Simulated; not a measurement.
# SrLaAlO4 (I4mm): the host for defect calculations, part 2 of 4

Before any defect goes in: SrLaAlO4 (I4mm) at rest, and how it screens a charge.

Plane-wave PAW DFT, PBEsol; relaxation of the host's cell and atoms; PAW set soft_1 (the session's first sound run).

So far: The structure; Host cell relaxation. The relaxed cell has a = 3.753, c = 12.414 Å (conventional setting).

## Step 3: Dielectric tensors of the host

The response to a uniform electric field gives the electronic dielectric tensor.

This step: plane-wave PAW DFPT, PBEsol; dielectric tensors, Born charges and zone-centre modes of the host; PAW set soft_1.

Contents of eps/input.yaml:

```yaml
crystal:
  lattice:
    - [-1.876446445, 1.876446445, 6.2068309143]
    - [1.876446445, -1.876446445, 6.2068309143]
    - [1.876446445, 1.876446445, -6.2068309143]
  atoms:
    - { symbol: Sr, position: [0.6422053372, 0.6422053372, 0.0] }
    - { symbol: La, position: [0.3582145212, 0.3582145212, 0.0] }
    - { symbol: Al, position: [0.0050507569, 0.0050507569, 0.0] }
    - { symbol: O, position: [0.8388384607, 0.8388384607, 0.0] }
    - { symbol: O, position: [0.163899775, 0.163899775, 0.0] }
    - { symbol: O, position: [0.9958960746, 0.4958960746, 0.5] }
    - { symbol: O, position: [0.4958960746, 0.9958960746, 0.5] }
basis:
  ecutwfc: 420
hamiltonian:
  xc: pbesol
  pseudopotentials: { kind: paw, paw: { folder: soft_1 }, xc_functional: pbe }
kpoints:
  mp_grid: { grid: [9, 9, 9] }
scf:
  occupations: { method: fixed }
  max_iter: 100
phonons:
  method: dfpt
  dielectric: true
  rigid_motions: translations
```

The run is started by

```sh
dft run input.yaml --threads 4 --pin off --max-ram 15073MiB --backend cpu --events-out ev --progress --plain --runs-dir out
```

Numbers of over 12 decimals in the logs are rounded to 6 here.

Log:

```text
[...]
Crystal: 7 atoms, lattice volume = 87.418 Å³
Basis set: ecut = 420 eV, 1697 PW (Γ), exchange–correlation on 96×96×96 points (8 copies of the dense FFT grid, shifted against one another)
Bands: 31, of which v1, the nominal top of the filled ones, is band 24 counted from 1 (23 counted from 0)
Symmetry: 8 space group operations
k-points: 365 of 729 (irreducible under 1 space group operation, time reversal used)
[...]
SCF iter   1: F=—  HF=-12435.398118 eV  |F-HF|=—  |Δ(HF+E_count)|=         —  Δρ=6.46e-2  dr2=5.16e0  ethr=3.10e-3  ⟨swp⟩=5.0  Hψ=50414  notcnv=0  defer=649
[...]
SCF iter  13: F=-12434.118430 eV  HF=-12434.118430 eV  |F-HF|=1.27e-11  |Δ(HF+E_count)|=  7.26e-10  Δρ=3.00e-7  dr2=7.13e-11  ethr=1.00e-12  ⟨swp⟩=15.1  Hψ=95801  notcnv=0
SCF 1 converged in 13 iterations: F = -12434.118430 eV  dr2 = 7.13e-11
[...]
NSCF: frozen V_eff on 11 k-points
DFPT response loops at Γ: preconditioner auto → Resta (q_TF=auto, 2.469 Å⁻¹)  ε∞=4.5 (no band partly filled); β = 1.00, the filter's whole step (`scf.mixing.beta` (0.50) is not read by the response loops at its default; [...]
SCF converged after 13 iterations
Free energy (F): -12434.118430 eV
[...]
Internal energy: -12434.118430 eV  (E = F + TS)
E sigma→0 (E₀):  -12434.118430 eV
Fermi energy:    10.005066 eV
[...]
--- Band table (eV; the first three rows and the last of 365) ---
[...]
[... further k-points left out ...]
--- Phonons (Γ-DFPT): 13 representative perturbations + reference, on 365 of 729 k-points (Σ response iterations 48) ---
  k mesh reduced under 1 symmetry operation, with k and −k counted as one. Each operation leaves every solved perturbation unchanged. A smaller set is not considered because the run solves the response to a homogeneous field
  ASR residual: 3.451e-4 → 0.000e0 eV/Å²; symmetrization residual: 1.765e-5 eV/Å²
  ASR residual per site (eV/Å²): 3.45e-4 1.09e-4 4.13e-5 1.64e-4 1.37e-4 1.09e-4 1.09e-4
  Γ frequencies (cm⁻¹): 0.00 0.00 0.00 119.20 119.20 183.37 183.37 224.79 248.63 286.88 286.88 300.06 300.06 328.08 343.68 431.04 431.04 462.20 554.34 669.52 669.52
  ε∞ (high-frequency dielectric tensor):
        4.334534     0.000000     0.000000
       -0.000000     4.334534    -0.000000
        0.000000     0.000000     4.428822
  ε⁰ (static dielectric tensor: ions relaxed, cell fixed):
       22.401034    -0.000000     0.000000
       -0.000000    22.401034     0.000000
        0.000000     0.000000    18.572344
  ε⁰ − ε∞ (ionic part):
       18.066501    -0.000000     0.000000
       -0.000000    18.066501     0.000000
        0.000000     0.000000    14.143522
  softest optical mode at Γ: 119.20 cm⁻¹; the repairs (sum rule, projections) moved no ω² at Γ by more than (3.01 cm⁻¹)²
  Born effective charges Z* (e; rows j = field, columns β = displacement):
    site 0:
         2.39867    0.00000    0.00000
        -0.00000    2.39867    0.00000
         0.00000    0.00000    2.78859
    site 1:
         4.05612    0.00000    0.00000
        -0.00000    4.05612   -0.00000
         0.00000    0.00000    4.10653
    site 2:
         2.94731   -0.00000    0.00000
         0.00000    2.94731    0.00000
         0.00000   -0.00000    3.09492
    site 3:
        -2.62098   -0.00000   -0.00000
         0.00000   -2.62098   -0.00000
        -0.00000   -0.00000   -2.23111
    site 4:
        -1.97557   -0.00000   -0.00000
         0.00000   -1.97557    0.00000
        -0.00000   -0.00000   -3.29921
    site 5:
        -2.46097   -0.00000   -0.00000
        -0.00000   -2.34458   -0.00000
        -0.00000   -0.00000   -2.22986
    site 6:
        -2.34458    0.00000   -0.00000
         0.00000   -2.46097    0.00000
        -0.00000    0.00000   -2.22986
  Z* charge neutrality: 9.980e-6 e pre-enforcement
  k-mesh period / interband length: 33.8 Å / 1.31 Å = 25.72 at k = (0.0000, 0.0000, 0.0000), direct gap 3.751 eV — 14 or more, which is no proof of convergence
  optical modes at Γ without the LO–TO term, one row a degenerate level:
      ω (cm⁻¹)  modes    IR ((D/Å)²/amu)
        119.20      2             2.8776
        183.37      2            35.3315
        224.79      1             0.0444
        248.63      1            17.3398
        286.88      2             0.0078
        300.06      2             0.0476
        328.08      1            31.4169
        343.68      1             0.0000
        431.04      2            37.0083
        462.20      1             1.1982
[...]
optical modes at Γ + LO–TO along q̂ = [1.0000, 0.0000, 0.0000]:
      ω (cm⁻¹)  modes    IR ((D/Å)²/amu)
[...]
optical modes at Γ + LO–TO along q̂ = [0.0000, 1.0000, 0.0000]:
      ω (cm⁻¹)  modes    IR ((D/Å)²/amu)
[...]
optical modes at Γ + LO–TO along q̂ = [0.0000, 0.0000, 1.0000]:
      ω (cm⁻¹)  modes    IR ((D/Å)²/amu)
        119.20      2             2.8776
        183.37      2            35.3315
        224.83      1             0.0003
        276.31      1             0.2880
        286.88      2             0.0078
        300.06      2             0.0476
        343.68      1             0.0000
        431.04      2            37.0083
        456.88      1             0.6105
        550.77      1             1.8738
        615.44      1            47.4804
        669.52      2            12.4656
```

Wall time 14 min (4 threads of Arm Neoverse V1, shared host); peak memory 4.5 GiB; 55 min of CPU time.

The column dr2 measures how far the density is from self-consistency, as an energy; F and HF (Harris–Foulkes) agree once it is small.

Electronic dielectric tensor:

```
4.33 0.00 0.00
0.00 4.33 0.00
0.00 0.00 4.43
```

Static dielectric tensor:

```
22.40  0.00  0.00
 0.00 22.40  0.00
 0.00  0.00 18.57
```

The principal values of the electronic dielectric tensor are 4.33, 4.33 and 4.43. The principal values of the static dielectric tensor are 18.57, 22.40 and 22.40.

## Step 4: Primitive cell on a dense mesh

A dense mesh gives the host's converged energy, against which the supercell's sampling is tested.

This step: plane-wave PAW DFT, PBEsol; single point of the host's primitive cell on a dense mesh; PAW set soft_1.

dense/input.yaml, as its differences from eps/input.yaml of step 3:

```diff
@@ -15,2 +15,3 @@
   ecutwfc: 420
+  xc_grid: 2
 hamiltonian:
@@ -19,9 +20,5 @@
 kpoints:
-  mp_grid: { grid: [9, 9, 9] }
+  mp_grid: { grid: [10, 10, 10] }
 scf:
-  occupations: { method: fixed }
-  max_iter: 100
-phonons:
-  method: dfpt
-  dielectric: true
-  rigid_motions: translations
+  occupations: { method: fermi_dirac, width: 0.01 }
+  max_iter: 80
```

Log:

```text
[...]
Crystal: 7 atoms, lattice volume = 87.418 Å³
Basis set: ecut = 420 eV, 1697 PW (Γ), FFT grids on a1+a3, a2+a3, a3, exchange–correlation on 54×54×96 points (8 copies of the dense FFT grid, shifted against one another)
Bands: 31, of which v1, the nominal top of the filled ones, is band 24 counted from 1 (23 counted from 0)
Symmetry: 8 space group operations
[...]
k-points: 102 of 1000 (time reversal used)
[...]
SCF iter   1: F=—  HF=-12435.397502 eV  |F-HF|=—  |Δ(HF+E_count)|=         —  Δρ=6.47e-2  dr2=5.17e0  ethr=3.10e-3  ⟨swp⟩=8.8  Hψ=18048  notcnv=0
[...]
SCF iter   9: F=-12434.118453 eV  HF=-12434.118453 eV  |F-HF|=5.27e-8  |Δ(HF+E_count)|=   5.69e-7  Δρ=9.77e-6  dr2=9.18e-8  ethr=2.08e-10  ⟨swp⟩=2.0  Hψ=9079  notcnv=0
SCF 1 converged in 9 iterations: F = -12434.118453 eV  dr2 = 9.18e-8
[...]
SCF converged after 9 iterations
Free energy (F): -12434.118453 eV
[...]
Internal energy: -12434.118453 eV  (E = F + TS)
E sigma→0 (E₀):  -12434.118453 eV
Fermi energy:    11.517188 eV
[...]
```

Elapsed: 9.2 s, on 4 threads; peak memory 0.57 GiB; 36 s of CPU time.

## Step 5: Self-consistent run

This step: plane-wave PAW DFT, PBEsol; single point of the defect-free supercell, a test of its k-points; PAW set soft_1.

System of this step: SrLaAlO4 (I4mm). It takes space group I4mm (No. 107, tetragonal). Conventional cell: a = 3.753 Å, b = 3.753 Å, c = 12.414 Å, α = 90.00°, β = 90.00°, γ = 90.00°. Nearest to Sr lie 9 O at 2.44 to 2.67 Å. Nearest to La lie 9 O at 2.41 to 2.66 Å. Al has 6 O at 1.88 to 2.06 Å nearest. O has 1 Al at 2.06 Å and 1 Sr at 2.44 Å and 4 La at 2.66 Å nearest. O has 1 Al at 1.97 Å and 1 La at 2.41 Å and 4 Sr at 2.67 Å nearest. O has 2 Al at 1.88 Å and 2 La at 2.54 Å and 2 Sr at 2.61 Å nearest. Farther neighbours and most contacts between anions are not listed.

Contents of pristine.sampling/input.yaml:

```yaml
crystal:
  lattice:
    - [0.0, -7.50578578, 0.0]
    - [7.50578578, 0.0, 0.0]
    - [-1.876446445, 1.876446445, 6.2068309143]
  atoms:
    - { symbol: Sr, position: [0.3211026686, 0.3211026686, 0.2844106744] }
    - { symbol: La, position: [0.1791072606, 0.1791072606, 0.7164290424] }
    - { symbol: Al, position: [0.0025253784, 0.0025253784, 0.0101015137] }
    - { symbol: O, position: [0.4194192304, 0.4194192304, 0.6776769213] }
    - { symbol: O, position: [0.0819498875, 0.0819498875, 0.3277995499] }
    - { symbol: O, position: [0.4979480373, 0.2479480373, 0.9917921491] }
    - { symbol: O, position: [0.2479480373, 0.4979480373, 0.9917921491] }
    - { symbol: Sr, position: [0.3211026686, 0.8211026686, 0.2844106744] }
    - { symbol: La, position: [0.1791072606, 0.6791072606, 0.7164290424] }
    - { symbol: Al, position: [0.0025253784, 0.5025253784, 0.0101015137] }
    - { symbol: O, position: [0.4194192304, 0.9194192304, 0.6776769213] }
    - { symbol: O, position: [0.0819498875, 0.5819498875, 0.3277995499] }
    - { symbol: O, position: [0.4979480373, 0.7479480373, 0.9917921491] }
    - { symbol: O, position: [0.2479480373, 0.9979480373, 0.9917921491] }
    - { symbol: Sr, position: [0.8211026686, 0.3211026686, 0.2844106744] }
    - { symbol: La, position: [0.6791072606, 0.1791072606, 0.7164290424] }
    - { symbol: Al, position: [0.5025253784, 0.0025253784, 0.0101015137] }
    - { symbol: O, position: [0.9194192304, 0.4194192304, 0.6776769213] }
    - { symbol: O, position: [0.5819498875, 0.0819498875, 0.3277995499] }
    - { symbol: O, position: [0.9979480373, 0.2479480373, 0.9917921491] }
    - { symbol: O, position: [0.7479480373, 0.4979480373, 0.9917921491] }
    - { symbol: Sr, position: [0.8211026686, 0.8211026686, 0.2844106744] }
    - { symbol: La, position: [0.6791072606, 0.6791072606, 0.7164290424] }
    - { symbol: Al, position: [0.5025253784, 0.5025253784, 0.0101015137] }
    - { symbol: O, position: [0.9194192304, 0.9194192304, 0.6776769213] }
    - { symbol: O, position: [0.5819498875, 0.5819498875, 0.3277995499] }
    - { symbol: O, position: [0.9979480373, 0.7479480373, 0.9917921491] }
    - { symbol: O, position: [0.7479480373, 0.9979480373, 0.9917921491] }
basis:
  ecutwfc: 420
  xc_grid: 2
hamiltonian:
  xc: pbesol
  pseudopotentials: { kind: paw, paw: { folder: soft_1 }, xc_functional: pbe }
kpoints:
  mp_grid: { grid: [1, 1, 1] }
scf:
  occupations: { method: fermi_dirac, width: 0.01 }
  max_iter: 80
```

Log:

```text
[...]
Crystal: 28 atoms, lattice volume = 349.673 Å³
Basis set: ecut = 420 eV, 6833 PW (Γ), exchange–correlation on 108×108×96 points (8 copies of the dense FFT grid, shifted against one another)
Bands: 124, of which v1, the nominal top of the filled ones, is band 96 counted from 1 (95 counted from 0)
Symmetry: 8 space group operations
[...]
k-points: 1
[...]
SCF iter   1: F=—  HF=-49740.786457 eV  |F-HF|=—  |Δ(HF+E_count)|=         —  Δρ=6.35e-2  dr2=2.02e1  ethr=3.10e-3  ⟨swp⟩=6.0  Hψ=572  notcnv=0
[...]
SCF iter  10: F=-49735.781268 eV  HF=-49735.781268 eV  |F-HF|=1.09e-7  |Δ(HF+E_count)|=   7.86e-9  Δρ=7.40e-6  dr2=1.48e-7  ethr=1.82e-10  ⟨swp⟩=3.0  Hψ=252  notcnv=0
SCF 1 converged in 10 iterations: F = -49735.781268 eV  dr2 = 1.48e-7
[...]
SCF converged after 10 iterations
Free energy (F): -49735.781268 eV
[...]
Internal energy: -49735.781268 eV  (E = F + TS)
E sigma→0 (E₀):  -49735.781268 eV
Fermi energy:    11.769395 eV
[...]
```

The job ended after 1.6 s (4 threads; peak memory 0.56 GiB).

Numbers from this step:

- energy over dense mesh: 0.02473 eV/atom

(Part 2 of 4 ends here.)

[Logs are printed without paths, hosts, clocks, repeated set-up lines and the standing remarks that a program may print on its own settings, such as how far it seeks lower states.]

[Hosts, paths, dates, database ids (printed as entryN), source tags and the programs' standing remarks are cut or masked in the printed files.]

[Runs of the host that timed out are not shown.]

[For some hosts the program warned that the k-mesh of the response run may be too coarse for force constants and the static dielectric constant; such warnings are not always shown.]
